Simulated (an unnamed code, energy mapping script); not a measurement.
# EuGe3Ir: energy mapping under PBE+U (6 eV), part 3 of 3

Aim: the exchange couplings of EuGe3Ir from the energies of a few collinear orders, and the ordering temperature that they give.

PBE with U = 6 eV on Eu f, ortho-atomic projectors; plane waves, U on orthogonalised atomic orbitals unless named otherwise, collinear spin, no spin–orbit coupling.

So far. Step 9 (Order 8: uncompensated ++−, cell D of 15 atoms): The run ends ferrimagnetic, 2.18 meV a magnetic atom below the parallel order of its cell (energies taken at zero occupation width, not the printed F). Step 10 (Order 9: parallel, cell E of 15 atoms): The run ends ferromagnetic. For each magnetic atom its energy differs from the parallel run of the first cell by -0.36 meV, an error that one common reference would have brought in.

## 11. Run 10 (uncompensated ++−; cell E, 15 atoms)

This order reverses 1.33 of the 4 neighbours at 4.47 Å, 5.33 of the 8 neighbours at 5.97 Å and 2.67 of the 4 neighbours at 6.33 Å, counted for an average magnetic atom.

File input.yaml:

```yaml
crystal:
  lattice:
    - [0.0, -4.472308, 0.0]
    - [-6.708462, -2.236154, 5.067373]
    - [-6.708462, -2.236154, -5.067373]
  atoms:
    - { symbol: Eu, position: [0.333333333, 0.667017667, 0.666315667], spin: 7.0 }
    - { symbol: Eu, position: [0.666666667, 0.333684333, 0.332982333], spin: 7.0 }
    - { symbol: Eu, position: [0.0, 0.000351, 0.999649], spin: -7.0 }
    - { symbol: Ge, position: [0.5, 0.745076, 0.254924] }
    - { symbol: Ge, position: [0.833333333, 0.411742667, 0.921590667] }
    - { symbol: Ge, position: [0.166666667, 0.078409333, 0.588257333] }
    - { symbol: Ge, position: [0.833333333, 0.911742667, 0.421590667] }
    - { symbol: Ge, position: [0.166666667, 0.578409333, 0.088257333] }
    - { symbol: Ge, position: [0.5, 0.245076, 0.754924] }
    - { symbol: Ge, position: [0.333333333, 0.251047667, 0.082285667] }
    - { symbol: Ge, position: [0.666666667, 0.917714333, 0.748952333] }
    - { symbol: Ge, position: [0.0, 0.584381, 0.415619] }
    - { symbol: Ir, position: [0.333333333, 0.014382667, 0.318950667] }
    - { symbol: Ir, position: [0.666666667, 0.681049333, 0.985617333] }
    - { symbol: Ir, position: [0.0, 0.347716, 0.652284] }
magnetization:
  spin_polarized: true
kpoints:
  mp_grid: { grid: [10, 10, 10] }
hamiltonian:
  xc: pbe
  hubbard:
    sites:
      - { species: Eu, l: f, u_eff: 6.0 }
      - { site: 0, l: f, u_eff: 6.0, starting_ns: [{ spin: up, occupation_matrix: eu1_major }, { spin: down, occupation_matrix: eu1_minor }] }
      - { site: 1, l: f, u_eff: 6.0, starting_ns: [{ spin: up, occupation_matrix: eu1_major }, { spin: down, occupation_matrix: eu1_minor }] }
      - { site: 2, l: f, u_eff: 6.0, starting_ns: [{ spin: up, occupation_matrix: eu1_minor }, { spin: down, occupation_matrix: eu1_major }] }
    projectors: ortho-atomic
    occupation_matrices:
      eu1_major:
        matrix:
          - [0.987, 0.0, 0.0, 0.0, 0.0, 0.0, 0.0]
          - [0.0, 0.992, 0.0, 0.0, 0.0, -0.003, 0.0]
          - [0.0, 0.0, 0.992, 0.0, 0.0, 0.0, 0.003]
          - [0.0, 0.0, 0.0, 0.992, 0.0, 0.0, 0.0]
          - [0.0, 0.0, 0.0, 0.0, 0.986, 0.0, 0.0]
          - [0.0, -0.003, 0.0, 0.0, 0.0, 0.991, 0.0]
          - [0.0, 0.0, 0.003, 0.0, 0.0, 0.0, 0.991]
      eu1_minor:
        matrix:
          - [0.002, 0.0, 0.0, 0.0, 0.0, 0.0, 0.0]
          - [0.0, 0.001, 0.0, 0.0, 0.0, 0.0, 0.0]
          - [0.0, 0.0, 0.001, 0.0, 0.0, 0.0, 0.0]
          - [0.0, 0.0, 0.0, 0.002, 0.0, 0.0, 0.0]
          - [0.0, 0.0, 0.0, 0.0, 0.002, 0.0, 0.0]
          - [0.0, 0.0, 0.0, 0.0, 0.0, 0.001, 0.0]
          - [0.0, 0.0, 0.0, 0.0, 0.0, 0.0, 0.001]
scf:
  occupations: { method: fermi_dirac, width: 0.1 }
output:
  eigenvalues: true
```

Started as:

```bash
> dft run input.yaml --threads 8 --pin off --max-ram 61440MiB --backend cuda --events-out ev --progress --plain --runs-dir out --max-vram 78GiB
```

Numbers of over 12 decimals in the logs are rounded to 6 here.

Output:

```text
[...]
Crystal: 15 atoms, lattice volume = 304.066 Å³
Basis set: ecut = 420 eV, 5969 PW (Γ)
Bands: 150, of which v1, the nominal top of the filled ones, is band 114 counted from 1 (113 counted from 0)
Symmetry: 4 space group operations
[...]
k-points: 171 of 1000 (time reversal used)
[...]
Starting moments: Σ|m| = 21 μB on 3 of 15 sites
[...]
SCF iter   9: F=—  HF=-100767.977670 eV  |F-HF|=—  |Δ(HF+E_count)|=   1.46e-3  Δρ=4.83e-4 (↑4.83e-4 ↓3.44e-4)  dr2=1.31e-3  dr2_m=2.47e-4  M=6.976 μB ∫|m|=21.431 μB  β_m=0.64  ethr=5.00e-7  ⟨swp⟩=2.0  Hψ=86643  notcnv=0  defer=7206
[...]
SCF 1 converged in 15 iterations: F = -100767.977411 eV  dr2 = 1.77e-8
[...]
SCF converged after 15 iterations
[...]
Occupation matrices written to <dir>
```

Run time: 14 s. Hardware: 1 × NVIDIA GB200 with 8 threads of Arm Neoverse V2, shared host; peak memory 4 GiB; 87 s of CPU time.

The run ends ferrimagnetic, 2.03 meV a magnetic atom below the parallel order of its cell (energies taken at zero occupation width, not the printed F).

## 12. From energies to couplings

Each energy difference is a sum of couplings weighted by the pairs that the order reverses. A few near shells are fitted to the differences by least squares. Energies are those extrapolated to zero occupation width, not the free energies F.

Energies from the parallel order of the same cell:

```csv
order,atoms,energy (meV a magnetic atom),moments (μB),moments kept as typed,"opposed neighbours at 4.47, 5.97, 6.33 Å"
parallel in cell A,10,0.00,6.91,yes,"0, 0, 0"
compensated +− in cell A,10,-1.75,6.92,yes,"4, 4, 0"
parallel in cell B,10,0.00,6.91,yes,"0, 0, 0"
compensated +− in cell B,10,-2.79,6.91,yes,"0, 8, 0"
parallel in cell C,10,0.00,6.91,yes,"0, 0, 0"
compensated +− in cell C,10,-2.89,6.92,yes,"2, 4, 4"
parallel in cell D,15,0.00,6.91,yes,"0, 0, 0"
uncompensated ++− in cell D,15,-2.18,6.91,yes,"2.67, 2.67, 1.33"
parallel in cell E,15,0.00,6.91,yes,"0, 0, 0"
uncompensated ++− in cell E,15,-2.03,6.91,yes,"1.33, 5.33, 2.67"
```

The Heisenberg fit (each pair counts twice, positive J is ferromagnetic):

```
 pair  distance (Å)  neighbours  J (meV)
Eu–Eu          4.47           4  -0.0405
Eu–Eu          5.97           8  -0.0428
Eu–Eu          6.33           4   -0.159
Eu–Eu          8.70          16  -0.0651
```

Adding the shell at 8.94 Å gives -0.044, -0.035, -0.17, -0.070 and 0.031 meV and a mean-field temperature of 6.37 K, an exact solve that tests nothing.

The script's first fit left out a shell that the energies need; these couplings, and the temperatures drawn from them, were computed anew from the same energies.

In mean field these couplings order at 5.26 K, and give a Curie–Weiss temperature of -16.9 K.

## 13. Monte Carlo

Mean field ignores fluctuations and overstates the ordering temperature, so the model is also sampled. The heat capacity peaks where order sets in.

Classical unit spins with these couplings on 10×8×4 copies of a cell that holds the lowest order (640 spins), heat-bath sweeps, cooled from random directions, 300 sweeps to settle and 900 measured at each temperature.

| T (K) | order along the lowest pattern | net moment | heat capacity (k_B a spin) |
| --- | --- | --- | --- |
| 0.63 | 0.04 | 0.01 | 1.17 |
| 1.17 | 0.05 | 0.01 | 1.05 |
| 1.72 | 0.06 | 0.01 | 1.29 |
| 2.26 | 0.07 | 0.01 | 1.44 |
| 2.53 | 0.08 | 0.01 | 2.05 |
| 2.8 | 0.10 | 0.01 | 1.92 |
| 3.34 | 0.09 | 0.01 | 1.06 |
| 3.62 | 0.08 | 0.01 | 0.78 |
| 4.16 | 0.07 | 0.02 | 0.70 |
| 4.7 | 0.07 | 0.02 | 0.47 |
| 5.24 | 0.06 | 0.02 | 0.42 |
| 5.79 | 0.06 | 0.02 | 0.32 |

The smoothed heat capacity peaks at 2.6 K. The order column follows one pattern alone; equivalent domains or another pattern share the rest.

## 14. Beside the first set of runs

The first set of orders, under PBEsol+U (6 eV), took 2.1 min of wall time summed over its finished orders (seed run apart), these 2.1 min.

| quantity | this set | first set |
| --- | --- | --- |
| J at 4.47 Å, meV | -0.0405 | -0.0284 |
| J at 5.97 Å, meV | -0.0428 | -0.0443 |
| J at 6.33 Å, meV | -0.159 | -0.154 |
| J at 8.70 Å, meV | -0.0651 | -0.0633 |
| ordering temperature, mean field, K | 5.26 | 5.08 |
| heat-capacity peak, Monte Carlo, K | 2.6 | 2.6 |

The coupling that led in the first set goes from -0.154 to -0.159 meV.

## 15. Outcome

```json
{
  "lowest order tried": "compensated +− in cell C",
  "largest fitted value, Eu–Eu at 6.33 Å": "-0.159 meV",
  "ordering temperature, mean field": "5.26 K",
  "heat-capacity peak, Monte Carlo": "2.6 K"
}
```

Of the orders tried, EuGe3Ir prefers the order “compensated +− in cell C” under PBE+U (6 eV), with 2 of 4 neighbours at 4.47 Å, 4 of 8 neighbours at 5.97 Å and 4 of 4 neighbours at 6.33 Å opposed. The next opposed order lies only 0.10 meV higher, so the two are not resolved. The largest fitted coupling is the Eu–Eu pair at 6.33 Å, antiferromagnetic at -0.16 meV. It also takes up the part of reversed shells that are not fitted, so neither its size nor its rank as a single path is established. The orders also reverse pairs at 8.94 and 10.00 Å, which are not fitted, so the fitted values hold their part too. With 5 differences for 4 couplings the fit misses by 0.074 meV at most, a small part of the spread. In the fitted orders moments change by up to 0.12 % against the parallel run of the same cell, so their size stays put. Every order is gapless on its mesh at this level. In a metal exchange reaches farther, and a short model of fixed moments is less apt. One more shell, at 8.94 Å, moves the mean-field temperature from 5.26 to 6.37 K, so the temperatures, and any agreement with experiment, hang on where the fit is cut. Monte Carlo puts the peak at 0.49 of the mean-field temperature, low enough to point to frustration or weakly coupled layers or chains. In tests on simple cubic and body-centred models such peaks lay 5 to 6 % under the bulk value. On cooling, the order along the one computed pattern stays at or under 0.10: the model settles in an equivalent domain, a degenerate mixture or another order. The Curie–Weiss temperature is 6.5 times the peak temperature in size, a mark of frustration. The parallel order holds 7 μB a magnetic atom, spin 3.5; the common factor (S+1)/S would raise the classical 2.6 K to 3.34 K, a correction that often overshoots. The classical value and the one scaled by (S+1)/S differ by a factor of 1.3, so closeness of either to the measured temperature is partly a matter of convention.

Computed beside measured:

| quantity | measured | PBE+U (6 eV), Monte Carlo | PBE+U (6 eV), Monte Carlo × (S+1)/S |
| --- | --- | --- | --- |
| ordering temperature (spin model) (K) | 12.4 | 2.6 (-79.0 %) | 3.3 (-73.0 %) |

Measured values from arxiv:1503.00936 (2015).

How well it matches: The ordering temperature is off by -79.0 % at PBE+U (6 eV), Monte Carlo: a clear miss. No cell relaxation is part of this session.

[Logs and program files are shortened in this print: banners, set-up blocks, solver, clock and traceback lines can be left out without a mark of their own.]

[Logs are printed without paths, hosts, clocks, repeated set-up lines and the standing remarks that a program may print on its own settings, such as how far it seeks lower states.]

[Hosts, paths, dates, database ids (printed as entryN), source tags and the programs' standing remarks are cut or masked in the printed files.]

[Where a cell is said to come from a database of computed structures, the database is the Materials Project.]
